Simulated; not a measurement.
## The vacancy V_O (site 1) in Ba2ZrO4 (I4/mmm) at charge 0

One charge state (0) of a vacancy in Ba2ZrO4 (I4/mmm), run in a cell of 28 host atoms with 1 O taken out.

Method: plane-wave PAW DFT, PBEsol; relaxation and single points of a defect supercell.

This is a report of a sequence of runs, with most program output left out.

**1. The starting structure**

The cell holds 27 atoms: 8 Ba, 4 Zr and 15 O. Cell: a = 8.344 Å, b = 8.344 Å, c = 7.286 Å, α = 106.6°, β = 106.6°, γ = 90.0°. It derives from Ba2ZrO4 (space group I4/mmm). Nearest the centre at fractional (0.421, 0.421, 0.683): Zr23 at 2.11 Å, Ba1 at 2.59 Å, Ba8 at 2.95 Å, Ba2 at 2.95 Å, Ba22 at 2.95 Å, Ba15 at 2.95 Å, O12 at 2.97 Å, O20 at 2.97 Å.

Coordinates:

```xyz
27
Lattice="0.0000 -8.3441 0.0000 8.3441 0.0000 0.0000 -2.0860 2.0860 6.6624" Properties=species:S:1:pos:R:3 pbc="T T T"
Ba    2.0860   -2.0860    1.9597
Ba    0.0000    0.0000    4.7026
Zr    0.0000    0.0000    0.0000
O     0.0000    0.0000    2.1092
O     0.0000   -2.0860    0.0000
O     2.0860    0.0000    0.0000
Ba    6.2581   -2.0860    1.9597
Ba    4.1721    0.0000    4.7026
Zr    4.1721    0.0000    0.0000
O     6.2581   -2.0860    4.5532
O     4.1721    0.0000    2.1092
O     4.1721   -2.0860    0.0000
O     6.2581    0.0000    0.0000
Ba    2.0860   -6.2581    1.9597
Ba    0.0000   -4.1721    4.7026
Zr    0.0000   -4.1721    0.0000
O     2.0860   -6.2581    4.5532
O     0.0000   -4.1721    2.1092
O     0.0000   -6.2581    0.0000
O     2.0860   -4.1721    0.0000
Ba    6.2581   -6.2581    1.9597
Ba    4.1721   -4.1721    4.7026
Zr    4.1721   -4.1721    0.0000
O     6.2581   -6.2581    4.5532
O     4.1721   -4.1721    2.1092
O     4.1721   -6.2581    0.0000
O     6.2581   -4.1721    0.0000
```

Screening for the image-charge correction: ε∞ = (4.51, 4.51, 4.67), ε0 = (57.83, 57.83, 21.31), computed on the host (DFPT, PBEsol).

The cell's shortest repeat is 7.3 Å.

**2. Geometry, PBEsol**

Each atom starts 0.05 Å or so off its site in a random direction: a symmetric start keeps its symmetry, and would miss off-centre moves and Jahn–Teller distortions. Forces are taken on a 2×2×2 shifted mesh.

Contents of q0.relax/input.yaml:

```yaml
crystal:
  lattice:
    - [0.0, -4.17205938, 0.0]
    - [4.17205938, 0.0, 0.0]
    - [-2.08602969, 2.08602969, 6.66236898]
  atoms:
    - { symbol: Ba, position: [0.64707396, 0.64707396, 0.29414793] }
    - { symbol: Ba, position: [0.35292604, 0.35292604, 0.70585207] }
    - { symbol: Zr, position: [0.0, 0.0, 0.0] }
    - { symbol: O, position: [0.8417087, 0.8417087, 0.6834174] }
    - { symbol: O, position: [0.1582913, 0.1582913, 0.3165826] }
    - { symbol: O, position: [0.5, 0.0, 0.0] }
    - { symbol: O, position: [0.0, 0.5, 0.0] }
  supercell: [2, 2, 1]
  defects: [{ vacancy: 3 }]
basis:
  ecutwfc: 420
  xc_grid: 2
hamiltonian:
  xc: pbesol
  pseudopotentials: { kind: paw, paw: { folder: soft_1 }, xc_functional: pbe }
kpoints:
  mp_grid: { grid: [2, 2, 2], shift: [0.5, 0.5, 0.5] }
scf:
  occupations: { method: fixed }
  max_iter: 80
output:
  forces: true
  charged_corrections:
    epsilon: [4.51, 4.51, 4.67]
    static_epsilon: [57.83, 57.83, 21.31]
relax:
  f_tol: 0.02
  max_steps: 80
  random_displacement: { amplitude: 0.05, seed: 5271 }
checkpoint:
  write: "../q0.relax.run"
  compress: false
  write_wavefunctions: true
  write_every: 100000
```

The run is started by

```console
$ dft run input.yaml --threads 4 --pin off --max-ram 15073MiB --backend cpu --events-out ev --progress --plain --runs-dir out
```

Elapsed: 21 s, on 4 threads of AMD EPYC 9R14 (Zen 4), shared host; peak memory 1.6 GiB; 81 s of CPU time.

Relaxation path:

| step | energy less that of the first step (eV) | largest force component (eV/Å) |
| --- | --- | --- |
| 1 | 0.0000 | 1.8489 |
| 2 | -0.0845 | 1.1584 |
| 3 | -0.4288 | 0.2008 |
| 4 | -0.4377 | 0.0179 |
| 5 | -0.4377 | 0.0177 |

The atoms that moved most (Å, from the sites as typed, ahead of the random displacement, the mean shift of all atoms taken out):

```csv
atom,dx,dy,dz,length
Zr23,0.003,-0.003,0.103,0.103
Ba1,-0.026,0.027,-0.086,0.094
O25,0.045,-0.044,0.019,0.066
Ba2,-0.032,0.031,0.009,0.046
O27,-0.014,0.005,-0.039,0.042
O26,-0.004,0.014,-0.039,0.042
O18,-0.025,-0.028,-0.015,0.040
Ba22,0.023,-0.023,0.023,0.040
```

The relaxed structure:

```xyz
27
Lattice="0.0000 -8.3441 0.0000 8.3441 0.0000 0.0000 -2.0860 2.0860 6.6624" Properties=species:S:1:pos:R:3 pbc="T T T"
Ba    2.0487   -2.0586    1.8838
Ba   -0.0437    0.0316    4.7218
Zr   -0.0177    0.0066   -0.0005
O    -0.0288    0.0208    2.1076
O    -0.0132   -2.0842    0.0383
O     2.0730    0.0027    0.0351
Ba    6.2666   -2.0596    1.9874
Ba    4.1859    0.0280    4.7154
Zr    4.1623    0.0063    0.0013
O     6.2643   -2.0706    4.5673
O     4.1857    0.0235    2.1042
O     4.1538   -2.0994    0.0119
O     6.2452    0.0014    0.0014
Ba    2.0489   -6.2794    1.9870
Ba   -0.0399   -4.1971    4.7153
Zr   -0.0182   -4.1732    0.0026
O     2.0621   -6.2753    4.5667
O    -0.0366   -4.1997    2.1047
O    -0.0136   -6.2565   -0.0006
O     2.0882   -4.1663    0.0134
Ba    6.2634   -6.2750    1.9710
Ba    4.1834   -4.1953    4.7360
Zr    4.1634   -4.1751    0.1134
O     6.2651   -6.2788    4.5569
O     4.2051   -4.2161    2.1382
O     4.1562   -6.2441   -0.0287
O     6.2325   -4.1670   -0.0289
```

The largest force component ends at 0.0177 eV/Å, within the tolerance of 0.02 eV/Å. The energy fell by 0.44 eV, counted from the randomly displaced start.

The atoms nearest to the centre after the run:

| atom | distance (Å) |
| --- | --- |
| Zr23 | 2.223 |
| Ba1 | 2.670 |
| O27 | 2.928 |
| O26 | 2.936 |
| O12 | 2.966 |
| O20 | 2.975 |
| Ba22 | 2.980 |
| Ba8 | 2.984 |
| Ba15 | 3.000 |
| Ba2 | 3.008 |

**3. Single point**

This run also reports how far each state near the gap is spread.

Contents of q0.point/input.yaml:

```yaml
crystal:
  checkpoint: "../q0.relax.run"
  host: checkpoint
basis:
  ecutwfc: 420
  xc_grid: 2
hamiltonian:
  xc: pbesol
  pseudopotentials: { kind: paw, paw: { folder: soft_1 }, xc_functional: pbe }
kpoints:
  mp_grid: { grid: [2, 2, 2], shift: [0.5, 0.5, 0.5] }
scf:
  occupations: { method: fixed }
  max_iter: 80
output:
  forces: true
  eigenvalues: true
  charged_corrections:
    epsilon: [4.51, 4.51, 4.67]
    static_epsilon: [57.83, 57.83, 21.31]
    defect_position: [0.420854, 0.420854, 0.683417]
  eigenstates: { localisation: true }
  populations: true
  band_densities: [{ bands: [v1, v1] }, { bands: [c1, c1] }]
  write_density: true
  write_potential: true
  volumetric_format: npy
checkpoint:
  read: "../q0.relax.run"
  write: "../q0.point.run"
  compress: false
  write_wavefunctions: false
  write_every: 100000
```

The job ended after 4.6 s (4 threads; peak memory 1.4 GiB).

States next to the filling edge at the first k-point, on the run's own zero (eigenstates.tsv). The participation number counts the atoms that a state is spread over, of 27; bands count from 0.

| spin | band | energy (eV) | occupation | participation | largest share on | share |
| --- | --- | --- | --- | --- | --- | --- |
| both | 103 | 8.456 | 2.00 | 11.1 | O10 | 0.13 |
| both | 104 | 8.546 | 2.00 | 6.4 | O11 | 0.21 |
| both | 105 | 8.602 | 2.00 | 8.9 | O18 | 0.16 |
| both | 106 | 8.759 | 2.00 | 8.3 | O4 | 0.22 |
| both | 107 | 8.805 | 2.00 | 10.2 | O18 | 0.15 |
| both | 108 | 12.112 | 2.00 | 9.4 | Zr23 | 0.19 |
| both | 109 | 12.587 | 0.00 | 11.3 | Zr3 | 0.15 |
| both | 110 | 12.820 | 0.00 | 21.0 | Ba22 | 0.07 |
| both | 111 | 13.116 | 0.00 | 19.3 | Zr16 | 0.10 |
| both | 112 | 13.122 | 0.00 | 15.1 | Zr23 | 0.17 |
| both | 113 | 13.283 | 0.00 | 14.5 | Zr3 | 0.18 |

Under PBEsol at the first k-point of a 2×2×2 shifted mesh, the highest filled state is spread over 9 of 27 atoms, and the lowest empty one, 0.48 eV above it, is spread over 11 of 27 atoms.

Löwdin populations of the atoms near the centre, and their excess over far atoms of the same element, which can also hold differences between inequivalent host sites (the log counts sites from 0):

```
atom  distance from the centre (Å)  electrons  excess
Zr23                          2.22     11.073   0.193
 Ba1                          2.67      8.450   0.214
 O27                          2.93      6.871  -0.098
 O26                          2.94      6.871  -0.098
 O12                          2.97      6.880  -0.089
 O20                          2.97      6.880  -0.089
Ba22                          2.98      8.315   0.078
 Ba8                          2.98      8.315   0.078
```

Smooth density of the highest filled band in the ab plane at fractional z = 0.683, through the centre, with atoms of Ba and O within 0.45 Å of it.

Ten steps, logarithmic in the rise over the least value, from '_' (0.000 Å⁻³) to '@' (0.090 Å⁻³), each cell a mean:
```
--::::::..________....________..::::::--**##**
==........________....________........==##%%##
--::::::..________....________..::::::--**##**
::--==--::____________________::--==--::--==--
--==++++::__..____________....::++++==--::..::
==++**++::----__......__..------++**++==::..::
==++++==--++==..--====::..==++====++++--::..::
::::::--++++::--++++++++----++++==----::......
__..--++++==--**########**====++++--..________
__..--==----**##%%%%%%%%##**==--==--..________
______..--**%%%%@@@@@@@@%%##**--....__________
____..--++##%%@@@@@@@@@@@@%%##++::____________
____::==**##%%@@@@@@@@@@@@%%##**==..______....
____::==**##%%@@@@@@@@@@@@%%##**==::____......
____..--++##%%@@@@@@@@@@@@%%##++--..__________
______..==**%%%%@@@@@@@@%%%%**--..____________
__..----::==##%%%%%%%%%%%%**==::----..________
__..--++++--==**########**==--++++--__________
::::::==++++::==++****++----++++--::::::......
--========++--..--====--..==++--====++--::..::
==++**==::----__..::::..__----::==**++==::..::
--++++++::....____________....::++++++--::..::
::--==--::____________________::====--::--==--
```
Columns run along a (8.3 Å), rows up along b (8.3 Å). Atoms in or near the plane, at fractional coordinates: Ba at (0.17, 0.17), Ba at (0.17, 0.68), O at (0.42, 0.92), Ba at (0.68, 0.17), O at (0.92, 0.42), Ba at (0.68, 0.68), O at (0.92, 0.92).

Smooth density of the lowest empty band in the ab plane at fractional z = 0.683, through the centre, with atoms of Ba and O within 0.45 Å of it.

Ten steps, logarithmic in the rise over the least value, from '0' (0.04 × 1e-3 Å⁻³) to '9' (4.00 × 1e-3 Å⁻³), each cell a mean:
```
54322345677644311345898
53211113799631100126999
54322344687544311345898
56643566554566634665565
67765787522578756876424
68876787411578867886313
46777764322257777764201
35677753444446777653101
67777777666778877876303
68876888877889867886414
67744788888898745776434
55434788888888742555566
42125788888887642124797
42135678888887642125798
55434688888888643455677
67644788888888734776435
68865788888889756886414
67777787777778777776323
45677754555556777654222
46777764333346777764322
67776786422478867886423
67765787532578756876434
66644666544567644665555
```
Columns run along a (8.3 Å), rows up along b (8.3 Å). Atoms in or near the plane, at fractional coordinates: Ba at (0.17, 0.17), Ba at (0.17, 0.68), O at (0.42, 0.92), Ba at (0.68, 0.17), O at (0.92, 0.42), Ba at (0.68, 0.68), O at (0.92, 0.92).

Electrostatic potential energy in the ab plane at fractional z = 0.683, through the centre, with atoms of Ba and O within 0.45 Å of it. With pseudopotentials it is smooth inside the atoms' cores, unlike the true potential.

Ten even steps from '_' (-50 eV) to '@' (16 eV), each cell a mean:
```
%%@@@@@@@@@@@@@@**--==##@@@@@@@@@@@@@@%%++--==
%%@@@@@@@@@@@@@@++::::++@@@@@@@@@@@@@@##--::--
%%@@@@@@@@@@@@@@**--==##@@@@@@@@@@@@@@%%++--==
@@@@@@%%%%%%@@@@@@%%%%@@@@@@%%%%%%@@@@@@%%##%%
@@%%##****##%%@@@@@@@@@@@@%%##****##%%@@@@@@@@
@@##++::::==##%%@@@@@@@@%%**==::::++##@@@@@@@@
%%**::____..++%%@@@@@@@@%%==..____::**%%@@@@@@
%%++..______++%%@@@@@@@@##==______::**%%@@@@@@
%%**--..__::**%%@@@@@@@@%%++::__..--##%%@@@@@@
@@%%**====++##@@@@@@@@@@%%##++====**%%@@@@@@@@
@@@@%%####%%@@@@@@@@@@@@@@%%%%####%%@@@@@@@@@@
@@@@@@@@@@@@@@@@@@@@@@@@@@@@@@@@@@@@@@@@##**##
%%@@@@@@@@@@@@@@@@@@@@@@@@@@@@@@@@@@@@%%==::==
%%@@@@@@@@@@@@@@@@@@@@@@@@@@@@@@@@@@@@%%--::--
@@@@@@@@@@@@@@@@@@@@@@@@@@@@@@@@@@@@@@@@**++**
@@@@%%%%%%%%@@@@@@@@@@@@@@@@%%%%%%%%@@@@@@@@@@
@@%%##++++**%%@@@@@@@@@@@@%%**++++##%%@@@@@@@@
%%##--....--**%%@@@@@@@@%%**::....==##%%@@@@@@
%%++..____..++%%@@@@@@@@##==______::**%%@@@@@@
%%**::____..++%%@@@@@@@@##==..____::**%%@@@@@@
%%##==::..--**%%@@@@@@@@%%**--..::==##@@@@@@@@
@@%%##**++**%%@@@@@@@@@@@@%%**++**##%%@@@@@@@@
@@@@%%%%%%%%@@@@@@%%%%@@@@@@%%%%%%%%@@@@@@%%@@
```
Columns run along a (8.3 Å; values clipped at the 3rd and 97th percentile), rows up along b (8.3 Å). Atoms in or near the plane, at fractional coordinates: Ba at (0.17, 0.17), Ba at (0.17, 0.68), O at (0.42, 0.92), Ba at (0.68, 0.17), O at (0.92, 0.42), Ba at (0.68, 0.68), O at (0.92, 0.92).

**4. Single point on the relaxed structure**

Contents of q0.s0/input.yaml:

```yaml
crystal:
  checkpoint: "../q0.relax.run"
  host: checkpoint
basis:
  ecutwfc: 420
  xc_grid: 2
  precision: f64
hamiltonian:
  xc: pbesol
  pseudopotentials: { kind: paw, paw: { folder: soft_1 }, xc_functional: pbe }
kpoints:
  mp_grid: { grid: [2, 2, 2], shift: [0.5, 0.5, 0.5] }
scf:
  occupations: { method: fixed }
  max_iter: 80
output:
  forces: true
  eigenvalues: true
  charged_corrections:
    epsilon: [4.51, 4.51, 4.67]
    static_epsilon: [57.83, 57.83, 21.31]
    defect_position: [0.420854, 0.420854, 0.683417]
checkpoint:
  write: "../q0.s0.run"
  compress: false
  write_wavefunctions: false
  write_every: 100000
```

Elapsed: 12 s, on 4 threads; peak memory 1.2 GiB.

At this level the gap is 0.45 eV on the k-mesh of the self-consistent run, which can miss the band edges.

**5. Single point**

q0.s1/input.yaml, as its differences from q0.s0/input.yaml of step 4:

```diff
@@ -5,4 +5,3 @@
   ecutwfc: 420
-  xc_grid: 2
-  precision: f64
+  xc_grid: 3
 hamiltonian:
@@ -23,3 +22,3 @@
 checkpoint:
-  write: "../q0.s0.run"
+  write: "../q0.s1.run"
   compress: false
```

The job ended after 7.9 s (4 threads; peak memory 1.6 GiB; 30 s of CPU time).

**6. Single point**

q0.s2/input.yaml, as its differences from q0.s1/input.yaml of step 5:

```diff
@@ -5,3 +5,4 @@
   ecutwfc: 420
-  xc_grid: 3
+  xc_grid: 2
+  ecutrho_ratio: 6
 hamiltonian:
@@ -22,3 +23,3 @@
 checkpoint:
-  write: "../q0.s1.run"
+  write: "../q0.s2.run"
   compress: false
```

Run time: 7.8 s. Hardware: 4 threads; peak memory 1.6 GiB.

**7. Single point on the relaxed structure**

q0.s4/input.yaml, as its differences from q0.s2/input.yaml of step 6:

```diff
@@ -6,3 +6,2 @@
   xc_grid: 2
-  ecutrho_ratio: 6
 hamiltonian:
@@ -15,2 +14,3 @@
   max_iter: 80
+  convergence: { dr2_threshold: 0.01 }
 output:
@@ -23,3 +23,3 @@
 checkpoint:
-  write: "../q0.s2.run"
+  write: "../q0.s4.run"
   compress: false
```

It took 7.1 s on 4 threads; peak memory 1.5 GiB.

**8. A series in smearing width**

q0.s3/input.yaml, as its differences from q0.s4/input.yaml of step 7:

```diff
@@ -12,5 +12,4 @@
 scf:
-  occupations: { method: fixed }
+  occupations: { method: fermi_dirac, width: 0.002 }
   max_iter: 80
-  convergence: { dr2_threshold: 0.01 }
 output:
@@ -23,3 +22,3 @@
 checkpoint:
-  write: "../q0.s4.run"
+  write: "../q0.s3.run"
   compress: false
```

Single points on the same structure, on AMD EPYC 9R14 (Zen 4), shared host:

```
setting  threads  energy less the last (eV)  largest force (eV/Å)  SCF cycles   time  peak memory (GiB)
  0.002        4                     0.0306                 0.018          12  8.2 s                1.5
    0.1        4                     0.0000                 0.163          12  9.1 s                1.5
```

From the caveats of place-levels on the PBEsol run of this state at a 2×2×2 shifted mesh, each cut to its opening words:

- charge 0: a band-filling correction moves a carrier to the host's band edge, which changes its energy by -0.054 eV
- charge 0: the far atoms show a dipole or second moment of the defect's charge, for which the correction takes or leaves out 0.36 eV: further moments aren't read, and the [...]

**9. Outcome**

```yaml
charge: 0
total_moment: none, the run has no spin polarisation
energy_gained_in_the_first_finished_relaxation_of_this_state_as_set_up: 0.44 eV, from the randomly displaced start
largest_displacement_from_the_ideal_sites: 0.10 Å
atoms_nearest_to_the_centre: Zr 2.22, Ba 2.67, O 2.93, O 2.94, O 2.97, O 2.97, Ba 2.98, Ba 2.98, Ba 3.00, Ba 3.01 Å
highest_filled_state_at_the_first_k_point: spread over 9 of 27 atoms
lowest_empty_state_at_the_first_k_point: 0.48 eV above it, spread over 11 of 27 atoms
```

At charge 0 the cell relaxes by 0.44 eV from its start (a figure that depends in part on that start) in its first finished relaxation; after the last one (PBEsol) atoms stand up to 0.10 Å from the ideal sites; at the first k-point the highest filled state is spread over 9 of 27 atoms and the lowest empty one lies 0.48 eV above it. place-levels (PBEsol) holds charge 0 at 0 μB (lowest) and 2 μB (0.39 eV over the lowest), and puts (+1/0) at 3.14 eV (with band filling) (no change of the lowest state) and (0/−1) at 3.06 eV (with band filling) (no change of the lowest state) above the valence top, with a gap of 3.00 eV. The energy fell by 0.438 eV from the randomly displaced start; against the sites as typed, Zr23 ends farthest off, by 0.10 Å, once the mean shift is taken out. Under PBEsol at a 2×2×2 shifted mesh, the place-levels run that reads this state adds a band-filling term of -0.05 eV, which it does where it finds carriers beyond a band edge of the host. Under PBEsol at a 2×2×2 shifted mesh, the place-levels run that reads this state adds a band-filling term of -0.06 eV, which it does where it finds carriers beyond a band edge of the host. Limits: the images are only 7.3 Å apart; the static dielectric constant is over ten times the electronic one, which points to a soft mode and may be far too large; PBEsol makes the gap too small and tends to spread out bound carriers; spin–orbit coupling, which can matter with heavy atoms, is left out.

[Logs are printed without paths, hosts, clocks, repeated set-up lines and the standing remarks that a program may print on its own settings, such as how far it seeks lower states.]

[Hosts, paths, dates, database ids (printed as entryN), source tags and the programs' standing remarks are cut or masked in the printed files.]

[A defect's name tells the site on which it was built; relaxed atoms can leave that site.]

[For some hosts the program warned that the k-mesh of the response run may be too coarse for force constants and the static dielectric constant; such warnings are not shown here.]
